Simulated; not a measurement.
# Ba_Al (−1) in a 80-atom cell of Al2O3 (R-3c), part 2 of 2

Aim: the structure, spin and electronic states of Ba_Al in Al2O3 (R-3c) with charge −1. The model is a cell of 80 host atoms with 1 Al taken out and 1 Ba put in.

Plane-wave PAW DFT, PBEsol; relaxation and single points of a defect supercell at fixed charge in a uniform background.

So far: The starting structure; Relaxing the atoms, PBEsol.

**3. Levels and charges at this geometry**

Level of this step: plane-wave PAW DFT, PBEsol; single point of a charged defect supercell on the structure relaxed with PBEsol; PAW set soft_1.

The relaxed structure is kept and the sampling changed to a 2×2×2 shifted mesh. This run also reports how far each state near the gap is spread.

The sampling is now a 2×2×2 shifted mesh.

qm1.point/input.yaml reads:

```yaml
crystal:
  checkpoint: "../qm1.relax.run"
  host: checkpoint
total_charge: -1
basis:
  ecutwfc: 420
  xc_grid: 2
hamiltonian:
  xc: pbesol
  pseudopotentials: { kind: paw, paw: { folder: soft_1 }, xc_functional: pbe }
kpoints:
  mp_grid: { grid: [2, 2, 2], shift: [0.5, 0.5, 0.5] }
scf:
  occupations: { method: fermi_dirac, width: 0.01 }
  max_iter: 100
output:
  forces: true
  eigenvalues: true
  charged_corrections:
    epsilon: [3.29, 3.29, 3.26]
    static_epsilon: [9.66, 9.66, 11.75]
    defect_position: [0.426023, 0.426023, 0.426023]
  eigenstates: { localisation: true }
  populations: true
  band_densities: [{ bands: [v1, v1] }, { bands: [c1, c1] }]
  write_density: true
  write_potential: true
  volumetric_format: npy
checkpoint:
  read: "../qm1.relax.run"
  write: "../qm1.point.run"
  compress: false
  write_wavefunctions: false
  write_every: 100000
```

Started as:

```sh
$ dft run input.yaml --threads 4 --pin off --max-ram 7536MiB --backend cpu --events-out ev --progress --plain --runs-dir out
```

Numbers of over 12 decimals in the logs are rounded to 6 here.

Output:

```text
[...]
Warning: the atoms were moved onto the symmetric positions of the space group found under crystal.symmetry.tolerance 1.0e-5 (fractional; [...]
Warning: checkpoint.read: the run can stay near the saved state's solution: 80 site(s) moved relative to the saved geometry (max |Δs| = 6.855e-6 fractional); [...]
crystal.checkpoint: the structure is that of <dir>, a `relax` run, at its step 7: its result, under pbesol at a charge of -1 e; 80 atoms read, 0 with a starting moment; crystal.structure_sha256 for this input is
[...]
Crystal: 80 atoms, lattice volume = 684.717 Å³
Basis set: ecut = 420 eV, 13355 PW (Γ), exchange–correlation on 144×144×144 points (8 copies of the dense FFT grid, shifted against one another)
Bands: 276, of which v1, the nominal top of the filled ones, is band 196 counted from 1 (195 counted from 0)
Symmetry: 3 space group operations
[...]
k-points: 2 of 8 (time reversal used)
[...]
iter 1 solved again at ethr=1.87e-7 eV; its pass at ethr=3.10e-3 eV (dr2=7.32e-4 eV) is discarded
[...]
SCF iter   6: F=-49151.837699 eV  HF=-49151.837699 eV  |F-HF|=2.96e-9  |Δ(HF+E_count)|=   6.83e-8  Δρ=1.09e-6  dr2=6.62e-9  ethr=2.55e-11  ⟨swp⟩=6.5  Hψ=3059  notcnv=0
SCF 1 converged in 6 iterations: F = -49151.837699 eV  dr2 = 6.62e-9
[...]
SCF converged after 6 iterations
Free energy (F): -49151.837699 eV
[...]
Internal energy: -49151.837699 eV  (E = F + TS)
E sigma→0 (E₀):  -49151.837699 eV
Fermi energy:    11.799613 eV
[...]
--- Forces (eV/Å), atoms counted from 1 ---
  atom   1  Al     0.00000000     0.00000000     0.00291017
  atom   2  Ba     0.00000000     0.00000000     0.02720642
  [... 15 atoms left out ...]
  atom  18  O     -0.00401488     0.00272660     0.00801836
  [... 1 atom left out ...]
  atom  20  O     -0.02039271     0.01791612    -0.02267581
  [... 4 atoms left out ...]
  atom  25  O      0.00436875     0.00211369     0.00801836
  atom  26  O      0.02571217     0.00870254    -0.02267581
  [... 20 atoms left out ...]
  atom  47  O     -0.00035386    -0.00484029     0.00801836
  [... 1 atom left out ...]
  atom  49  O     -0.00531946    -0.02661867    -0.02267581
  [... 3 atoms left out ...]
  atom  53  Al    -0.00057559     0.00109967     0.00866899
  [... 9 atoms left out ...]
  atom  63  Al    -0.00066454    -0.00104831     0.00866899
  [... 17 atoms left out ...]
  max |Σ_I F_I| component: 7.38e-6 eV/Å
[...]
F Makov-Payne    = n/a  (the rows are of the electrons' constant alone; dft place-levels tells what screens the charge)
[...]
--- Band table (eV) ---
[...]
--- Löwdin populations: 80 sites ---
  site symbol       q [e]
     0     Al      1.8093
     1     Ba      7.8535
  [... 15 atoms left out ...]
    17      O      6.8416
  [... 1 atom left out ...]
    19      O      6.9036
  [... 4 atoms left out ...]
    24      O      6.8416
    25      O      6.9036
  [... 20 atoms left out ...]
    46      O      6.8416
  [... 1 atom left out ...]
    48      O      6.9036
  [... 3 atoms left out ...]
    52     Al      1.8021
  [... 9 atoms left out ...]
    62     Al      1.8021
  [... 17 atoms left out ...]
  spilling = 0.008628 (of n_electrons = 392.000000)
--- Band densities, each state counted as filled ---
  window                                       electrons  max residual (eV)  cut levels
  bands: [v1, v1]                               2.000000             2.8e-9           0
  bands: [c1, c1]                               2.000000             8.5e-5           0
```

Run time: 34 s. Hardware: 4 threads of Arm Neoverse V2, shared host; peak memory 2.1 GiB; 2.2 min of CPU time.

Under PBEsol at a 2×2×2 shifted mesh the largest force component on this structure is 0.03 eV/Å.

States next to the filling edge at the first k-point, on the run's own zero (eigenstates.tsv). The participation number counts the atoms that a state is spread over, of 80; bands count from 0.

```csv
spin,band,energy (eV),occupation,participation,largest share on,share
both,190,7.976,2.00,9.8,O20,0.17
both,191,7.979,2.00,19.8,O18,0.11
both,192,8.041,2.00,14.8,O18,0.14
both,193,8.219,2.00,8.7,O18,0.19
both,194,9.271,2.00,9.0,O20,0.16
both,195,9.276,2.00,9.0,O20,0.16
both,196,14.319,0.00,77.2,O38,0.02
both,197,15.757,0.00,76.4,O16,0.02
both,198,16.375,0.00,34.5,Ba2,0.12
both,199,16.547,0.00,19.5,Ba2,0.18
both,200,16.554,0.00,22.5,Ba2,0.17
```

Under PBEsol at the first k-point of a 2×2×2 shifted mesh, the highest filled state is spread over 9 of 80 atoms, and the lowest empty one, 5.04 eV above it, is spread over 77 of 80 atoms.

Valence electrons by atom (Löwdin), nearest atoms first, with the excess over far atoms of the same element, which can also hold differences between inequivalent host sites (the log counts sites from 0):

```csv
atom,distance from the centre (Å),electrons,excess
Ba2,0.60,7.853,-
O18,2.13,6.842,0.062
O47,2.13,6.842,0.062
O25,2.13,6.842,0.062
O49,2.36,6.904,0.124
O26,2.36,6.904,0.124
O20,2.36,6.904,0.124
Al1,2.54,1.809,0.060
```

Smooth density of the highest filled band in the ac plane at fractional y = 0.426, through the centre, with atoms of Ba and O and Al within 0.45 Å of it.

Ten steps, logarithmic in the rise over the least value, from '0' (0.00 Å⁻³) to '9' (0.20 Å⁻³), each cell a mean:
```
00000000000000000000000000000
00000000000000000000000000000
00001000000000000000000000000
00123320000000000000000000000
00146652000000000000000000000
00146884100001000000000000000
00024786532001100000000000000
00001259974100210000000000000
00000038985210000000000000000
00000014554332100000000000000
00000000113565310000000000000
00000000025676520000000000000
00000000014555552000000000000
00000101101224676310000000000
00000100110024787530000000000
00000000000003577531000000000
00000000000001134431000000000
00000000000013421110000000000
00000000000002553000000000000
00000000000002343100012100000
00000000000002443000001200000
00000000000000233100000000000
00000000000000011100000000000
00000000000000000000000000000
```
Columns run along a (10.3 Å), rows up along c (10.3 Å). Atoms in or near the plane, at fractional coordinates: Ba at (0.45, 0.45), O at (0.03, 0.22), O at (0.27, 0.13), Al at (0.42, 0.93), O at (0.02, 0.72), O at (0.22, 0.68), Al at (0.93, 0.43), O at (0.53, 0.20), O at (0.77, 0.13), Al at (0.92, 0.93), O at (0.53, 0.72), O at (0.78, 0.62).

Smooth density of the lowest empty band in the ac plane at fractional y = 0.426, through the centre, with atoms of Ba and O and Al within 0.45 Å of it.

Ten steps, logarithmic in the rise over the least value, from '_' (0.01 × 1e-2 Å⁻³) to '@' (2.36 × 1e-2 Å⁻³), each cell a mean:
```
**++======--::::==++++++++****++====--::....--++**++++++**
++==----==--::::::==++++==++****++====--......--++++====++
++==::::::--------==******++****++========--::::==++++++==
++==--..__::----==++++********##**++++++++++==----==++++++
====--..__....--++++++++====++******++++****++++====------
--::::....==++----++**++::==++--++++++++==++++++++==::--++
%%++..::..==####====**++--**@@%%====++==::--====++++--==##
%%##--::--::++##**::==++====%%@@##--++==::**%%##--====::++
--==::--====::--==--..--==----**++--++++==++%%@@##--====::
==----==++++==--..::--::::--------==++****==++####----++++
++++==++++++++==::::==++==..--==++++********++==--::==++++
**++============--::==++++==--::==++++++++++****++==++****
**++====--::::::::::::----==++==::======::::==****++++****
**++==----::......::::::::--==++::::====::::::==****++++**
****++==----::::::::----::::--==::..==++==------++****++++
******++======----------::::::::..::==++**++====++++******
++****++++==++========--::....::::--==++******++++++======
++--++++++==----======--::::--..::==========++++**++----**
@@**--====::::------====::++##**----==--..--==--++++====%%
%%%%++--==----##%%++::--::--##%%**::----::**%%%%====++--++
--++----++==::**%%%%++::--::==****----==--==%%@@%%--==++--
========++++==--++##++::--==--::::..--==++--==####----++++
**++++++++++++==------==++++++==--::--==++++====----==****
**++++++++++====++++==++******++====------==++**++++++****
```
Columns run along a (10.3 Å), rows up along c (10.3 Å). Atoms in or near the plane, at fractional coordinates: Ba at (0.45, 0.45), O at (0.03, 0.22), O at (0.27, 0.13), Al at (0.42, 0.93), O at (0.02, 0.72), O at (0.22, 0.68), Al at (0.93, 0.43), O at (0.53, 0.20), O at (0.77, 0.13), Al at (0.92, 0.93), O at (0.53, 0.72), O at (0.78, 0.62).

Electrostatic potential energy in the ac plane at fractional y = 0.426, through the centre, with atoms of Ba and O and Al within 0.45 Å of it. With pseudopotentials it is smooth inside the atoms' cores, unlike the true potential.

Values in eV, 13 rows by 16 columns, each cell a mean:
```
  7  13  13  11   9  -1   8   2   6  13  13  11   9  -2   8   2
 -2  11  12   7   5   6   0   1  -2  11  12   7   5   6   0   2
  5  11  12   4  -2   3   9   4   6  11  12   6  -4   2   8   2
-14   9   9 -19 -11   5  10  -9 -13   9  12   9  -3   3   9 -10
 -3   5   9   4  -8   7  10   9  -7   3   9   8 -21 -11  11  11
 14  12  10  11  10   1 -10  -1  10  11  10  11   6  -4   8  12
 11  14  13  12  11  -1 -25 -25 -11   9  12  12   9  -3   0   1
  0  12  13   9   9   9  -9 -25 -25  -1  11  10   8   3   4   8
 -1  10  12   5  -2   5  10   3  -5   4  10   7   2   6   4  -2
 -2  11  13  10   0  -2   8   3   5  11  12  10   1   0   8  -4
-19   1  11   6 -16   0  11  -3 -22   2  12   6 -17   0  10   2
 11   9   9  11  -5 -12  11  14   6   6  10  11  -6 -11  11  13
 13  13  12  11   9   0   0   8  13  14  12  11   9   0   1   8
```
Columns run along a (10.3 Å; values clipped at the 3rd and 97th percentile), rows up along c (10.3 Å). Atoms in or near the plane, at fractional coordinates: Ba at (0.45, 0.45), O at (0.03, 0.22), O at (0.27, 0.13), Al at (0.42, 0.93), O at (0.02, 0.72), O at (0.22, 0.68), Al at (0.93, 0.43), O at (0.53, 0.20), O at (0.77, 0.13), Al at (0.92, 0.93), O at (0.53, 0.72), O at (0.78, 0.62).

From the caveats of place-levels on the PBEsol run of this state at a 2×2×2 shifted mesh, each cut to its opening words:

- charge −1: it parts from the run at its places by a charge that spreads by about 1.9 Å along one vector (1.4 Å or more is wide), by its potential at epsilon [3.29, 3.29, [...]
- charge −1: its alignment with the host at atomic sites is doubtful: the mean over the far sites moves by -0.1341 eV from their farther parts to their nearer, more than [...]
- charge −1: its displacements don't fall off away from the defect: farther atoms stand 0.026 Å off the host's places

**4. Outcome**

| Quantity | Value |
| --- | --- |
| charge | −1 |
| total moment | none, the run has no spin polarisation |
| energy gained in the first finished relaxation of this state as set up | 19.29 eV, from the randomly displaced start |
| largest displacement from the ideal sites | 0.60 Å |
| neighbours of Ba2 | O 2.21, O 2.21, O 2.21, O 2.58, O 2.58, O 2.58 Å |
| move of Ba2 off its site | 0.60 Å |
| highest filled state at the first k-point | spread over 9 of 80 atoms |
| lowest empty state at the first k-point | 5.04 eV above it, spread over 77 of 80 atoms |

**Reading.** At charge −1 the cell relaxes by 19.29 eV from its start (a figure that depends in part on that start) in its first finished relaxation; after the last one (PBEsol) atoms stand up to 0.60 Å from the ideal sites; at the first k-point the highest filled state is spread over 9 of 80 atoms and the lowest empty one lies 5.04 eV above it. place-levels (PBEsol) holds charge −1 at 0 μB, and puts (0/−1) at 1.46 eV above the valence top, with a gap of 6.04 eV. The energy fell by 19.288 eV from the randomly displaced start; against the sites as typed, Ba2 ends farthest off, by 0.60 Å, once the mean shift is taken out. Against a neutral run at the same places, place-levels reads the difference in charge as wide (1.88 Å where it is widest against the cell, wide from 1.36 Å); the carrier so read can be that of either run. What this leaves open: PBEsol makes the gap too small and tends to spread out bound carriers; spin–orbit coupling, which can matter with heavy atoms, is left out.

[Logs are printed without paths, hosts, clocks, repeated set-up lines and the standing remarks that a program may print on its own settings, such as how far it seeks lower states.]

[Hosts, paths, dates, database ids (printed as entryN), source tags and the programs' standing remarks are cut or masked in the printed files.]

[A defect's name tells the site on which it was built; relaxed atoms can leave that site.]

[For some hosts the program warned that the k-mesh of the response run may be too coarse for force constants and the static dielectric constant; such warnings are not shown here.]
